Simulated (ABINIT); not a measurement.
# FeS2 (Marcasite): changed settings of a GW run in ABINIT

A base run on FeS2 (Marcasite), then changed inputs.

Method: PBE and many-body steps on it, plane waves, in ABINIT 10.8.3.

## (1) Starting point

Symmetry: Pnnm, No. 58, orthorhombic system. Conventional cell: a = 4.445 Å, b = 5.425 Å, c = 3.386 Å, α = 90.00°, β = 90.00°, γ = 90.00°. Fe has 6 S at 2.24 to 2.25 Å nearest. Nearest to S lie 1 S at 2.21 Å and 3 Fe at 2.24 to 2.25 Å. Farther neighbours and most contacts between anions are not listed.

The cell and positions come from the Crystallography Open Database and are kept as given unless a step says otherwise.

## (2) Screening, 4×2×4 mesh, 127 bands, screening to 141.5 eV

This step: ABINIT 10.8.3; RPA screening on PBE, plane waves, norm-conserving pseudopotentials.

The RPA dielectric matrix is built and inverted for each q.

run.abi reads:

```
acell 3*1.0 Angstrom
rprim 
  4.444600000000 0.000000000000 0.000000000000
  0.000000000000 5.424600000000 0.000000000000
  0.000000000000 0.000000000000 3.386400000000
ntypat 2
znucl 26 16
natom 6
typat 1 1 2 2 2 2
xred 
  0.000000000000 0.000000000000 0.000000000000
  0.500000000000 0.500000000000 0.500000000000
  0.200400000000 0.378700000000 0.000000000000
  0.799600000000 0.621300000000 0.000000000000
  0.700400000000 0.121300000000 0.500000000000
  0.299600000000 0.878700000000 0.500000000000
pp_dirpath "pseudos"
pseudos "Fe.upf, S.upf"
ecut 41
ngkpt 4 2 4
nshiftk 1
shiftk 0 0 0
kptopt 1
chksymbreak 0
istwfk *1
occopt 1
irdwfk 1
optdriver 3
nband 127
ecuteps 5.2
inclvkb 2
awtr 1
symchi 1
indata_prefix "in"
outdata_prefix "out"
tmpdata_prefix "tmp"
```

On the command line:

```
$ OMP_NUM_THREADS=1 mpirun -n 16 abinit run.abi > log
```

Output:

```text
.Version 10.8.3 of ABINIT. v10.8.2 released Aug 2026.

 Symmetries : space group Pn n m (# 58); Bravais oP (primitive ortho.)
[... echo of the input left out ...]
== DATASET  1 ==================================================================
-   mpi_nproc: 16, omp_nthreads: 1 (-1 if OMP is not activated)

--- !DatasetInfo
iteration_state: {dtset: 1, }
dimensions: {natom: 6, nkpt: 18, mband: 127, nsppol: 1, nspinor: 1, nspden: 1, mpw: 6944, }
cutoff_energies: {ecut:  41.0, pawecutdg:  -1.0, }
electrons: {nelect:   5.60000000E+01, charge:   0.00000000E+00, occopt:   1.00000000E+00, tsmear:   1.00000000E-02, }

 SCREENING: Calculation of the susceptibility and dielectric matrices

 Based on a program developped by R.W. Godby, V. Olevano, G. Onida, and L. Reining.
 Incorporated in ABINIT by V. Olevano, G.-M. Rignanese, and M. Torrent.
.Using double precision arithmetic ; gwpc =  8

[... cell and pseudopotentials left out ...]
--------------------------------------------------------------------------------

 ==== K-mesh for the wavefunctions ====
 Number of points in the irreducible wedge :    18
[... list of points left out ...]
 Together with  8 symmetry operations and time-reversal symmetry
 yields    32 points in the full Brillouin Zone.

 ==== Q-mesh for the screening function ====
 Number of points in the irreducible wedge :    18
[... list of points left out ...]
 Together with  8 symmetry operations and time-reversal symmetry
 yields    32 points in the full Brillouin Zone.

 setmesh: FFT mesh size selected  =    40x   48x   30
          total number of points  =        57600

 vcoul_init : cutoff-mode = AUXILIARY_FUNCTION
 q-points for optical limit:   1
     1)      0.000010    0.000020    0.000030

- screening: taking advantage of time-reversal symmetry
- Maximum band index for partially occupied states nbvw = 28
- Remaining bands to be divided among processors   nbcw = 99
- Number of bands treated by each node ~6

 Number of electrons calculated from density =   56.0000; Expected =   56.0000
 average of density, n =  0.101637
 r_s =    1.3293
 omega_plasma =   30.7526 [eV]

 calculating chi0 at frequencies [eV] :
  1    0.000000E+00    0.000000E+00
  2    0.000000E+00    3.075261E+01

--------------------------------------------------------------------------------
  q-point number  1        q = ( 0.000000, 0.000000, 0.000000) [r.l.u.]
--------------------------------------------------------------------------------
[... chi0 elements left out ...]
 For q-point:  0.000010 0.000020 0.000030
  dielectric constant =  19.7531
  dielectric constant without local fields =  20.4953

  Average fulfillment of the sum rule on Im[epsilon] for q-point    1 :     50.07  [%]
[... wings left out ...]
  q-point number  2        q = ( 0.250000, 0.000000, 0.000000) [r.l.u.]
--------------------------------------------------------------------------------
[... chi0 elements left out ...]
  Average fulfillment of the sum rule on Im[epsilon] for q-point    2 :     59.11  [%]

 [... 16 further q-points ...]
```

Wall time 5.3 min (16 MPI ranks of Arm Neoverse N1, shared host); peak memory 11 GiB; 85 min of CPU time.

Numbers from this step:

```yaml
eps_infinity_with_local_fields_on_this_mesh_along_the_program_s_q_direction: 19.75
the_same_without_local_fields: 20.50
plasma_frequency: 30.75 eV
plane_waves_in_the_screening_matrix: 321
```

Local fields lower ε∞ by 4 %. On a Γ-centred mesh this coarse the value itself is usually too large, while a short band sum pulls it down.

## (3) Base

The self-energy is evaluated for the states that the input lists, and the levels follow from it, in one-shot runs by the linearised quasiparticle equation.

This step: G0W0 on PBE, plane waves, norm-conserving pseudopotentials.

Edit run.abi of step 2 so:

```diff
@@ -27,8 +27,19 @@
 irdwfk 1
-optdriver 3
+optdriver 4
 nband 127
+gwcalctyp 0
+ecutsigx 41
+symsigma 1
+nkptgw 3
+kptgw 
+  0.0000000000 0.5000000000 0.2500000000
+  0.0000000000 0.5000000000 0.5000000000
+  0.0000000000 0.0000000000 0.0000000000
+bdgw 
+  27 30
+  27 30
+  27 30
 ecuteps 5.2
-inclvkb 2
-awtr 1
-symchi 1
+irdscr 1
+ppmodel 1
 indata_prefix "in"
```

Output:

```text
.Version 10.8.3 of ABINIT. v10.8.2 released Aug 2026.

 Symmetries : space group Pn n m (# 58); Bravais oP (primitive ortho.)
[... echo of the input left out ...]
== DATASET  1 ==================================================================
-   mpi_nproc: 16, omp_nthreads: 1 (-1 if OMP is not activated)

--- !DatasetInfo
iteration_state: {dtset: 1, }
dimensions: {natom: 6, nkpt: 18, mband: 127, nsppol: 1, nspinor: 1, nspden: 1, mpw: 6944, }
cutoff_energies: {ecut:  41.0, pawecutdg:  -1.0, }
electrons: {nelect:   5.60000000E+01, charge:   0.00000000E+00, occopt:   1.00000000E+00, tsmear:   1.00000000E-02, }

 SIGMA: Calculation of the GW corrections

 Based on a program developped by R.W. Godby, V. Olevano, G. Onida, and L. Reining.
 Incorporated in ABINIT by V. Olevano, G.-M. Rignanese, and M. Torrent.
.Using double precision arithmetic ; gwpc =  8

[... cell and pseudopotentials left out ...]
--------------------------------------------------------------------------------

 ==== K-mesh for the wavefunctions ====
 Number of points in the irreducible wedge :    18
[... list of points left out ...]
 Together with  8 symmetry operations and time-reversal symmetry
 yields    32 points in the full Brillouin Zone.

 ==== Q-mesh for screening function ====
 Number of points in the irreducible wedge :    18
[... list of points left out ...]
 Together with  8 symmetry operations and time-reversal symmetry
 yields    32 points in the full Brillouin Zone.

 vcoul_init : cutoff-mode = AUXILIARY_FUNCTION
 q-points for optical limit:   1
     1)      0.000010    0.000020    0.000030
 setmesh: FFT mesh size selected  =    50x   60x   40
          total number of points  =       120000

 Number of electrons calculated from density =   56.0000; Expected =   56.0000
 average of density, n =  0.101637
 r_s =    1.3293
 omega_plasma =   30.7526 [eV]

 === KS Band Gaps ===
  >>>> For spin  1
   Minimum direct gap =   1.1345 [eV], located at k-point      :   0.0000  0.5000  0.5000
   Fundamental gap    =   0.8106 [eV], Top of valence bands at :   0.0000  0.5000  0.2500
                                       Bottom of conduction at :   0.0000  0.5000  0.5000
 SIGMA fundamental parameters:
 PLASMON POLE MODEL  1
 number of plane-waves for SigmaX                 6907
 number of plane-waves for SigmaC and W            321
 number of plane-waves for wavefunctions          6907
 number of bands                                   127
 number of independent spin polarizations            1
 number of spinorial components                      1
 number of k-points in IBZ                          18
 number of q-points in IBZ                          18
 number of symmetry operations                       8
 number of k-points in BZ                           32
 number of q-points in BZ                           32
 number of frequencies for dSigma/dE                 9
 frequency step for dSigma/dE [eV]                0.25
 number of omega for Sigma on real axis              0
 max omega for Sigma on real axis  [eV]           0.00
 zcut for avoiding poles [eV]                     0.10

 EPSILON^-1 parameters (SCR file):
 dimension of the eps^-1 matrix on file            321
 dimension of the eps^-1 matrix used               321
 number of plane-waves for wavefunctions          6907
 number of bands                                   127
 number of q-points in IBZ                          18
 number of frequencies                               2
 number of real frequencies                          1
 number of imag frequencies                          1

 matrix elements of self-energy operator (all in [eV])

 Perturbative Calculation

--- !SelfEnergy_ee
iteration_state: {dtset: 1, }
kpoint     : [   0.000,    0.500,    0.250, ]
spin       : 1
KS_gap     :    1.334
QP_gap     :    1.457
Delta_QP_KS:    0.123
data: !SigmaeeData |
     Band     E0 <VxcDFT>   SigX SigC(E0)      Z dSigC/dE  Sig(E)    E-E0       E
       27   9.279 -25.350 -30.028   6.000   0.720  -0.389 -24.399   0.951  10.231
       28   9.279 -25.350 -30.028   6.000   0.720  -0.389 -24.399   0.951  10.231
       29  10.614 -23.283 -17.847  -3.977   0.736  -0.358 -22.209   1.074  11.688
       30  10.614 -23.283 -17.847  -3.977   0.736  -0.358 -22.209   1.074  11.688

--- !SelfEnergy_ee
iteration_state: {dtset: 1, }
kpoint     : [   0.000,    0.500,    0.500, ]
spin       : 1
KS_gap     :    1.134
QP_gap     :    1.393
Delta_QP_KS:    0.258
data: !SigmaeeData |
     Band     E0 <VxcDFT>   SigX SigC(E0)      Z dSigC/dE  Sig(E)    E-E0       E
       27   8.956 -27.082 -32.596   7.075   0.704  -0.420 -25.983   1.099  10.055
       28   8.956 -27.082 -32.596   7.075   0.704  -0.420 -25.983   1.099  10.055
[...]
--- !SelfEnergy_ee
iteration_state: {dtset: 1, }
kpoint     : [   0.000,    0.000,    0.000, ]
spin       : 1
KS_gap     :    1.739
QP_gap     :    0.964
Delta_QP_KS:   -0.775
data: !SigmaeeData |
     Band     E0 <VxcDFT>   SigX SigC(E0)      Z dSigC/dE  Sig(E)    E-E0       E
[...]
28   8.753 -25.487 -27.657   3.622   0.721  -0.388 -24.441   1.046   9.800
       29  10.492 -13.170  -9.432  -3.394   0.787  -0.271 -12.899   0.271  10.763
       30  10.678 -26.700 -22.327  -2.559   0.722  -0.385 -25.390   1.310  11.988

== END DATASET(S) ==============================================================
================================================================================

 -outvars: echo values of variables after computation  --------
           etotal      0.0000000000E+00
            nband         127
             nkpt          18
          spgroup          58
 [... the other variables as echoed above ...]

 Calculation completed.
```

Wall time 26 s (16 MPI ranks); peak memory 5.6 GiB; 6.8 min of CPU time.

This step gave:

```
G0W0 gap on the points computed              : 0.532 eV
starting gap on the mesh                     : 0.8106 eV
k of the valence top                         : 0, 0.5, 0.25
k of the conduction bottom                   : 0, 0, 0
Z at the valence top                         : 0.72
Z at the conduction bottom                   : 0.787
least direct G0W0 gap on the computed points : 0.9630 eV
```

The gap on the mesh goes from 0.81 eV to 0.53 eV, a correction of −0.28 eV.

[end of part 1 of 2]

[Paths, hosts, dates, memory and timing lines, banners, echoed tables and standing remarks are left out of the program output.]

[Logs are printed without paths, hosts, clocks, repeated set-up lines and the standing remarks that a program may print on its own settings, such as how far it seeks lower states.]

[Runs of the session that timed out or met a known fault of the program may be left out.]

[Hosts, paths, dates, database ids (printed as entryN), source tags and the programs' standing remarks are cut or masked in the printed files.]

[G0W0 gaps are taken among the corrected bands and points alone; a level outside them can change the order at an edge.]

[Where the unnamed code stands beside ABINIT at settings called matched, ABINIT's density can come from a denser mesh and the files from another edition; pairs whose starting gaps differed by over 0.03 eV were left out, so agreement reads better than it is.]
